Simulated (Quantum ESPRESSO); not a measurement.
## MgO (Periclase): functionals and potentials for phonons

Wanted: the same phonon run on MgO (Periclase) at several levels.

Main program and level: Quantum ESPRESSO 7.5; DFT LDA, scalar-relativistic, plane waves, PseudoDojo norm-conserving pseudopotentials.

**What experiment says.**

For MgO, rocksalt (polycrystalline end member, 300 K), “Disentangling orbital and spin exchange interactions for Co2+ on a rocksalt lattice” (2018, arxiv:1807.05012) gives, by powder X-ray diffraction: lattice constant a (cubic cell parameter) 4.2118 ± 0.0001 Å [room-temperature value].

“Infrared Optical Properties of Ferropericlase (Mg1-xFexO): Experiment and Theory” (2007, arxiv:0704.2267) reports for MgO, rocksalt, by infrared reflectance, oscillator fit (wedged single crystal slab, 295 K): ε∞ (high-frequency dielectric constant) 2.95 ± 0.1; infrared mode (TO phonon at Gamma (T1u)) 396.5 cm⁻¹.

Most raw output is cut from this account.

The database entry behind the starting cell differs from later determinations by our own check (about 0.1 % long), so it need not match the best structure at ambient conditions.

### Step 1. The starting structure

The structure is cubic, space group Fm-3m (No. 225). Conventional cell: a = 4.217 Å, b = 4.217 Å, c = 4.217 Å, α = 90.00°, β = 90.00°, γ = 90.00°. Nearest to Mg lie 6 O at 2.11 Å. Nearest to O lie 6 Mg at 2.11 Å. Farther neighbours and most contacts between anions are not listed.

### Step 2. A first look

Before anything dear is run, a loose run with smearing shows whether this is a metal and how far the cell is from rest.

File probe.in:

```
&control
   calculation = 'scf'
   prefix = 'x'
   outdir = './tmp'
   pseudo_dir = './pseudo'
   tprnfor = .true.
   tstress = .true.
   verbosity = 'high'
/
&system
   ibrav = 0
   nat = 2
   ntyp = 2
   ecutwfc = 84.0
   occupations = 'smearing'
   smearing = 'gaussian'
   degauss = 0.01
/
&electrons
   conv_thr = 1.0d-07
   mixing_beta = 0.7
   electron_maxstep = 100
/
ATOMIC_SPECIES
 Mg     24.3050  Mg.upf
 O      15.9990  O.upf
CELL_PARAMETERS angstrom
     0.000000000    2.108500000    2.108500000
     2.108500000    0.000000000    2.108500000
     2.108500000    2.108500000    0.000000000
ATOMIC_POSITIONS crystal
 Mg     0.000000000   0.000000000   0.000000000
 O      0.500000000   0.500000000   0.500000000
K_POINTS automatic
 8 8 8 0 0 0
```

Launch:

```bash
$ OMP_NUM_THREADS=1 mpirun -n 4 pw.x -nk 4 -in probe.in > probe.out
```

The job ended after 3 s (4 MPI ranks of Arm Neoverse V1, shared host; 12 s of CPU time).

Read from the output:

- volume per atom: 9.374 Å³
- pressure: -6.528 GPa
- gap on the k-mesh: 4.655 eV

A gap of 4.7 eV opens on this mesh, so the crystal is taken as an insulator; the start stands at -6.5 GPa.

### Step 3. Relaxing the cell and atoms

The relaxation runs at a cutoff a fifth above that of the response, since stress converges more slowly with the basis than frequencies do. Forces and stress are brought to rest with tight thresholds.

File relax.in:

```
&control
   calculation = 'vc-relax'
   prefix = 'x'
   outdir = './tmp'
   pseudo_dir = './pseudo'
   tprnfor = .true.
   tstress = .true.
   forc_conv_thr = 2.0d-05
   etot_conv_thr = 1.0d-07
   nstep = 40
/
&system
   ibrav = 0
   nat = 2
   ntyp = 2
   ecutwfc = 101
   occupations = 'fixed'
   nbnd = 10
/
&electrons
   conv_thr = 1.0d-11
   mixing_beta = 0.7
   electron_maxstep = 100
/
&ions
/
&cell
   press_conv_thr = 0.2
/
ATOMIC_SPECIES
 Mg     24.3050  Mg.upf
 O      15.9990  O.upf
CELL_PARAMETERS angstrom
     0.000000000    2.108500000    2.108500000
     2.108500000    0.000000000    2.108500000
     2.108500000    2.108500000    0.000000000
ATOMIC_POSITIONS crystal
 Mg     0.000000000   0.000000000   0.000000000
 O      0.500000000   0.500000000   0.500000000
K_POINTS automatic
 8 8 8 0 0 0
```

Launch:

```bash
$ OMP_NUM_THREADS=1 mpirun -n 4 pw.x -nk 4 -in relax.in > relax.out
```

Run time: 16 s. Hardware: 4 MPI ranks; 64 s of CPU time.

Step by step:

```
step  energy less that of the first step (eV)  largest force (eV/Å)  pressure (GPa)  volume (Å³)
   1                                   0.0000                0.0000           -6.43        18.75
   2                                  -0.0149                0.0000           -1.29        18.14
   3                                  -0.0155                0.0000            0.09        17.99
   4                                  -0.0155                0.0000            0.00        18.00
   5                                  -0.0155                0.0000            0.00        18.00
   6                                  -0.0155                0.0000            0.00        18.00
```

```
conventional cell, symmetrised  before  after  change
                         a (Å)   4.217  4.160  -1.3 %
                         b (Å)   4.217  4.160  -1.3 %
                         c (Å)   4.217  4.160  -1.3 %
              volume (Å³/atom)    9.37   9.00  -4.0 %
```

Final coordinates:

```
Mg O
1.0
     0.00000    2.08016    2.08016
     2.08016    0.00000    2.08016
     2.08016    2.08016    0.00000
Mg O
1 1
Direct
  0.00000 0.00000 0.00000
  0.50000 0.50000 0.50000
```

The last row of the table of steps is pw.x's closing run on a basis chosen anew for the final cell, so its energy can jump.

Numbers from this step:

```
volume per atom   : 9.001 Å³
pressure          : -0.004 GPa
gap on the k-mesh : 5.062 eV
```

The volume changes by -4.0 % from the cell with which this run began.

### Step 4. Ground state

The response is built on this ground state, so it is converged far tighter than an energy would need. With a gap, occupations are fixed, which also allows the response to an electric field.

File scf.in:

```
&control
   calculation = 'scf'
   prefix = 'x'
   outdir = './tmp'
   pseudo_dir = './pseudo'
   tprnfor = .true.
   tstress = .true.
/
&system
   ibrav = 0
   nat = 2
   ntyp = 2
   ecutwfc = 84.0
   occupations = 'fixed'
   nbnd = 10
/
&electrons
   conv_thr = 1.0d-12
   mixing_beta = 0.7
   electron_maxstep = 100
/
ATOMIC_SPECIES
 Mg     24.3050  Mg.upf
 O      15.9990  O.upf
CELL_PARAMETERS angstrom
     0.000000000    2.080161141    2.080161141
     2.080161141    0.000000000    2.080161141
     2.080161141    2.080161141    0.000000000
ATOMIC_POSITIONS crystal
 Mg     0.000000000   0.000000000   0.000000000
 O      0.500000000   0.500000000   0.500000000
K_POINTS automatic
 8 8 8 0 0 0
```

Launch:

```bash
$ OMP_NUM_THREADS=1 mpirun -n 4 pw.x -nk 4 -in scf.in > scf.out
```

It took 4 s on 4 MPI ranks.

This step gave:

```yaml
pressure: -0.065 GPa
```

The cell stands at -0.065 GPa, close enough for phonons.

### Step 5. Linear response at Γ

At q = 0 one unit cell holds all displacements; symmetry groups them into irreducible representations that are solved one by one. The response to a field gives ε∞ and the Born charges, which polar modes need.

File ph.in:

```
phonons
&inputph
   prefix = 'x'
   outdir = './tmp'
   fildyn = 'g.dyn'
   tr2_ph = 1.0d-18
   epsil = .true.
/
0.000000000000 0.000000000000 0.000000000000
```

Launch:

```bash
$ OMP_NUM_THREADS=1 mpirun -n 4 ph.x -nk 4 -in ph.in > ph.out
```

Wall time 57 s (4 MPI ranks); 3.8 min of CPU time.

Read from the output:

| Quantity | Value |
| --- | --- |
| miss of the charge sum rule | 4.10e-4 e |
| largest acoustic frequency at the zone centre before the sum rule | 3.33 cm⁻¹ |
| highest optical zone-centre mode (no LO-TO term) | 409.2 cm⁻¹ |
| lowest optical zone-centre mode | 409.2 cm⁻¹ |
| mean high-frequency dielectric constant | 3.171 |
| largest Born charge in size (third of the trace) | 1.972 e |

Born charge (rows field, columns displacement), before the sum rule (e), principal values of the symmetric part by kind of site:

```
atom  atoms with these values    low  middle   high   mean
 Mg1                        1   1.97    1.97   1.97   1.97
  O2                        1  -1.97   -1.97  -1.97  -1.97
```

In full for O2:

```
-1.97  0.00  0.00
 0.00 -1.97  0.00
 0.00  0.00 -1.97
```

High-frequency dielectric tensor:

```
3.17 0.00 0.00
0.00 3.17 0.00
0.00 0.00 3.17
```

The acoustic modes at Γ come out as far as 3.3 cm⁻¹ from zero, where they should vanish, a small numerical error; the Born charges miss their sum rule by 4.1e-4 e, which is good.

### Step 6. Zone-centre analysis

A rigid shift of the crystal must cost nothing, but grids and finite bases break this; the acoustic sum rule is imposed before the matrix is diagonalised again. With Born charges the intensities follow, and the static dielectric tensor.

File dynmat.in:

```
&input
   fildyn = 'g.dyn'
   asr = 'simple'
   fileig = 'dynmat.eig'
   lperm = .true.
/
```

Launch:

```bash
$ dynmat.x -in dynmat.in > dynmat.out
```

Wall time 0.46 s (1 thread).

This step gave:

| Item | Value |
| --- | --- |
| mean static dielectric constant | 9.751 |

Unit eigenvectors of the mass-weighted matrix after the sum rule; no LO-TO term. Modes at Γ, with each element's share of the kinetic energy:

```
mode  frequency (cm⁻¹)  symmetry  Mg %  O %
   1               0.0  acoustic    60   40
   2               0.0  acoustic    60   40
   3               0.0  acoustic    60   40
   4             409.2       T1u    40   60
   5             409.2       T1u    40   60
   6             409.2       T1u    40   60
```

Displacements in mode 5 (409.2 cm⁻¹), the largest set to 1:
```
Mg1  0.00  0.00 -0.66
O2   0.00  0.00  1.00
```

Degenerate modes summed, no LO-TO term. Lines of the infrared spectrum (strongest = 100):

```
position (cm⁻¹)  lines merged  label  IR intensity, relative
            409             3    T1u                     100
```

Static dielectric tensor (ions relaxed, fixed cell):

```
9.75 0.00 0.00
0.00 9.75 0.00
0.00 0.00 9.75
```

The rule moves no optical mode by more than 0.1 cm⁻¹.

### Step 7. The LO-TO splitting (1 0 0)

A longitudinal polar mode sets up a macroscopic field that stiffens it; the term hangs on the direction from which q goes to zero.

File dynmat.in:

```
&input
   fildyn = 'g.dyn'
   asr = 'simple'
   fileig = 'dynmat.eig'
   q(1) = 1.0
   q(2) = 0.0
   q(3) = 0.0
/
```

Launch:

```bash
$ dynmat.x -in dynmat.in > dynmat.out
```

It took 0.46 s on 1 thread.

This step gave:

| Quantity | Value |
| --- | --- |
| highest mode moved by the LO-TO term | 717.5 cm⁻¹ |

Zone-centre frequencies as printed; negative means imaginary. Modes:

```
mode  frequency (cm⁻¹)
   1                 0
   2                 0
   3                 0
   4             409.2
   5             409.2
   6             717.5
```

The field moves one mode, from 409 to 718 cm⁻¹; the others stay.

### Step 8. Relaxing the cell and atoms, PBE, PseudoDojo NC

Each level has its own equilibrium cell, and frequencies belong to that cell.

The potential files change with the level, under the same file names as before.

This step: DFT PBE, scalar-relativistic, plane waves, PseudoDojo norm-conserving pseudopotentials (Quantum ESPRESSO 7.5).

Edit relax.in of step 3 so:

```diff
@@ -33,5 +33,5 @@
 CELL_PARAMETERS angstrom
-     0.000000000    2.108500000    2.108500000
-     2.108500000    0.000000000    2.108500000
-     2.108500000    2.108500000    0.000000000
+     0.000000000    2.080161141    2.080161141
+     2.080161141    0.000000000    2.080161141
+     2.080161141    2.080161141    0.000000000
 ATOMIC_POSITIONS crystal
```

Launch:

```bash
$ OMP_NUM_THREADS=1 mpirun -n 4 pw.x -nk 4 -in relax.in > relax.out
```

Elapsed: 16 s, on 4 MPI ranks.

Relaxation path:

```
step  energy less that of the first step (eV)  largest force (eV/Å)  pressure (GPa)  volume (Å³)
   1                                   0.0000                0.0000           11.27        18.00
   2                                  -0.0401                0.0000            1.38        19.06
   3                                  -0.0408                0.0000            0.13        19.21
   4                                  -0.0408                0.0000            0.00        19.23
   5                                  -0.0408                0.0000            0.00        19.23
   6                                  -0.0409                0.0000            0.01        19.23
```

```
conventional cell, symmetrised  before  after  change
                         a (Å)   4.160  4.253  +2.2 %
                         b (Å)   4.160  4.253  +2.2 %
                         c (Å)   4.160  4.253  +2.2 %
              volume (Å³/atom)    9.00   9.62  +6.8 %
```

Final coordinates:

```
CELL_PARAMETERS angstrom
0.00000 2.12643 2.12643
2.12643 0.00000 2.12643
2.12643 2.12643 0.00000
ATOMIC_POSITIONS crystal
Mg 0.00000 0.00000 0.00000
O 0.50000 0.50000 0.50000
```

Numbers from this step:

```
volume per atom   : 9.615 Å³
pressure          : 0.006000 GPa
gap on the k-mesh : 4.489 eV
```

The volume changes by +6.8 % from the cell with which this run began.

### Step 9. Ground state, PBE, PseudoDojo NC

Edit scf.in of step 4 so:

```diff
@@ -25,5 +25,5 @@
 CELL_PARAMETERS angstrom
-     0.000000000    2.080161141    2.080161141
-     2.080161141    0.000000000    2.080161141
-     2.080161141    2.080161141    0.000000000
+     0.000000000    2.126430554    2.126430554
+     2.126430554    0.000000000    2.126430554
+     2.126430554    2.126430554    0.000000000
 ATOMIC_POSITIONS crystal
```

Launch:

```bash
$ OMP_NUM_THREADS=1 mpirun -n 4 pw.x -nk 4 -in scf.in > scf.out
```

Wall time 4.4 s (4 MPI ranks).

Read from the output:

| Property | Result |
| --- | --- |
| pressure | -0.04400 GPa |

### Step 10. Zone-centre response, PBE, PseudoDojo NC

It starts from a fresh copy of the ground state of step 9.

ph.in is that of step 5.

Launch:

```bash
$ OMP_NUM_THREADS=1 mpirun -n 4 ph.x -nk 4 -in ph.in > ph.out
```

Run time: 62 s. Hardware: 4 MPI ranks; 4.1 min of CPU time.

This step gave:

| Item | Value |
| --- | --- |
| miss of the charge sum rule | 6.40e-4 e |
| largest acoustic frequency at the zone centre before the sum rule | 58.68 cm⁻¹ |
| highest optical zone-centre mode (no LO-TO term) | 369.7 cm⁻¹ |
| lowest optical zone-centre mode | 369.7 cm⁻¹ |
| mean high-frequency dielectric constant | 3.228 |
| largest Born charge in size (third of the trace) | 2.002 e |

Born charge (rows field, columns displacement), before the sum rule (e), principal values of the symmetric part by kind of site:

```
atom  atoms with these values    low  middle   high   mean
 Mg1                        1   2.00    2.00   2.00   2.00
  O2                        1  -2.00   -2.00  -2.00  -2.00
```

In full for Mg1:

```
2.00 0.00 0.00
0.00 2.00 0.00
0.00 0.00 2.00
```

The acoustic modes at Γ come out as far as 58.7 cm⁻¹ from zero, where they should vanish, a sizeable error of basis and grid; the Born charges miss their sum rule by 6.4e-4 e, which is good.

### Step 11. Zone-centre analysis, PBE, PseudoDojo NC

File dynmat.in:

```
&input
   fildyn = 'g.dyn'
   asr = 'simple'
   fileig = 'dynmat.eig'
   lperm = .true.
/
```

Launch:

```bash
$ dynmat.x -in dynmat.in > dynmat.out
```

Run time: 0.46 s. Hardware: 1 thread.

This step gave:

- highest optical zone-centre mode (no LO-TO term): 366.4 cm⁻¹
- lowest optical zone-centre mode: 366.4 cm⁻¹
- mean static dielectric constant: 11.14

Unit eigenvectors of the mass-weighted matrix after the sum rule; no LO-TO term. The modes at Γ (shares of kinetic energy by element, %):

```
mode  frequency (cm⁻¹)  symmetry  Mg %  O %
   1               0.0  acoustic    60   40
   2               0.0  acoustic    60   40
   3               0.0  acoustic    60   40
   4             366.4       T1u    40   60
   5             366.4       T1u    40   60
   6             366.4       T1u    40   60
```

With PBE and PseudoDojo NC the highest optical mode lies at 366 cm⁻¹, -10.5 % from the first level, in a cell 6.8 % larger.

### Step 12. Check by a frozen phonon, PBE, PseudoDojo NC

The atoms are moved along one mode, by 0.015 Å at most in any Cartesian component, and the restoring forces give its frequency without the response code: a check of the response kernel of this functional.

File frozen.in:

```
&control
   calculation = 'scf'
   prefix = 'x'
   outdir = './tmp'
   pseudo_dir = './pseudo'
   tprnfor = .true.
/
&system
   ibrav = 0
   nat = 2
   ntyp = 2
   ecutwfc = 84.0
   occupations = 'fixed'
   nbnd = 10
/
&electrons
   conv_thr = 1.0d-11
   mixing_beta = 0.7
   electron_maxstep = 100
/
ATOMIC_SPECIES
 Mg     24.3050  Mg.upf
 O      15.9990  O.upf
CELL_PARAMETERS angstrom
     0.000000000    2.126430554    2.126430554
     2.126430554    0.000000000    2.126430554
     2.126430554    2.126430554    0.000000000
ATOMIC_POSITIONS crystal
 Mg    -0.003310547  -0.001332755   0.001266721
 O      0.505029266   0.502024808   0.498075440
K_POINTS automatic
 8 8 8 0 0 0
```

Launch:

```bash
$ OMP_NUM_THREADS=1 mpirun -n 4 pw.x -nk 4 -in frozen.in > frozen.out
```

Run time: 21 s. Hardware: 4 MPI ranks; 82 s of CPU time.

Read from the output:

```
frequency from the forces      : 370.5 cm⁻¹
frequency from linear response : 366.4 cm⁻¹
```

The forces give 370.5 cm⁻¹ against 366.4 cm⁻¹ from linear response after the sum rule and 369.7 cm⁻¹ before it; forces and raw response share the error of the grid, so this doesn't settle which value is nearer the converged one.

### Step 13. The LO-TO splitting (0 0 1)

File dynmat.in:

```
&input
   fildyn = 'g.dyn'
   asr = 'simple'
   fileig = 'dynmat.eig'
   q(1) = 0.0
   q(2) = 0.0
   q(3) = 1.0
/
```

Launch:

```bash
$ dynmat.x -in dynmat.in > dynmat.out
```

The job ended after 0.46 s (1 thread).

Read from the output:

* highest mode moved by the LO-TO term: 680.6 cm⁻¹

Zone-centre frequencies as printed; negative means imaginary. Modes:

```
mode  frequency (cm⁻¹)
   1                 0
   2                 0
   3                 0
   4             366.4
   5             366.4
   6             680.6
```

The field moves one mode, from 366 to 681 cm⁻¹; the others stay.

### Step 14. Relaxing the cell and atoms, PBEsol, PseudoDojo NC

The potential files change with the level, under the same file names as before.

This step: DFT PBEsol, scalar-relativistic, plane waves, PseudoDojo norm-conserving pseudopotentials (Quantum ESPRESSO 7.5).

relax.in is that of step 8.

Launch:

```bash
$ OMP_NUM_THREADS=1 mpirun -n 4 pw.x -nk 4 -in relax.in > relax.out
```

Elapsed: 15 s, on 4 MPI ranks; 60 s of CPU time.

The steps of the relaxation:

```
step  energy less that of the first step (eV)  largest force (eV/Å)  pressure (GPa)  volume (Å³)
   1                                   0.0000                0.0000            6.55        18.00
   2                                  -0.0137                0.0000            0.83        18.61
   3                                  -0.0140                0.0000            0.05        18.70
   4                                  -0.0140                0.0000            0.00        18.71
   5                                  -0.0140                0.0000            0.00        18.71
```

```
conventional cell, symmetrised  before  after  change
                         a (Å)   4.160  4.214  +1.3 %
                         b (Å)   4.160  4.214  +1.3 %
                         c (Å)   4.160  4.214  +1.3 %
              volume (Å³/atom)    9.00   9.35  +3.9 %
```

The relaxed structure:

```
Mg O
1.0
     0.00000    2.10698    2.10698
     2.10698    0.00000    2.10698
     2.10698    2.10698    0.00000
Mg O
1 1
Direct
  0.00000 0.00000 0.00000
  0.50000 0.50000 0.50000
```

Read from the output:

| Item | Value |
| --- | --- |
| volume per atom | 9.354 Å³ |
| pressure | 0.004 GPa |
| gap on the k-mesh | 4.651 eV |

The volume changes by +3.9 % from the cell with which this run began.

### Step 15. Self-consistent run for the response, PBEsol, PseudoDojo NC

Edit scf.in of step 9 so:

```diff
@@ -25,5 +25,5 @@
 CELL_PARAMETERS angstrom
-     0.000000000    2.126430554    2.126430554
-     2.126430554    0.000000000    2.126430554
-     2.126430554    2.126430554    0.000000000
+     0.000000000    2.106977739    2.106977739
+     2.106977739    0.000000000    2.106977739
+     2.106977739    2.106977739    0.000000000
 ATOMIC_POSITIONS crystal
```

Launch:

```bash
$ OMP_NUM_THREADS=1 mpirun -n 4 pw.x -nk 4 -in scf.in > scf.out
```

Elapsed: 4.1 s, on 4 MPI ranks.

This step gave:

- pressure: -0.05200 GPa

### Step 16. Linear response at Γ, PBEsol, PseudoDojo NC

It starts from a fresh copy of the ground state of step 15.

ph.in is that of step 10.

Launch:

```bash
$ OMP_NUM_THREADS=1 mpirun -n 4 ph.x -nk 4 -in ph.in > ph.out
```

Elapsed: 60 s, on 4 MPI ranks.

Numbers from this step:

| Item | Value |
| --- | --- |
| miss of the charge sum rule | 4.00e-4 e |
| largest acoustic frequency at the zone centre before the sum rule | -24.42 cm⁻¹ |
| highest optical zone-centre mode (no LO-TO term) | 385.3 cm⁻¹ |
| lowest optical zone-centre mode | 385.3 cm⁻¹ |
| mean high-frequency dielectric constant | 3.234 |
| largest Born charge in size (third of the trace) | 1.986 e |

(Part 1 of 2 ends here.)

[Host names and launcher messages were left out of these logs when they were recorded.]

[Logs are printed without paths, hosts, clocks, repeated set-up lines and the standing remarks that a program may print on its own settings, such as how far it seeks lower states.]

[Hosts, paths, dates, database ids (printed as entryN), source tags and the programs' standing remarks are cut or masked in the printed files.]
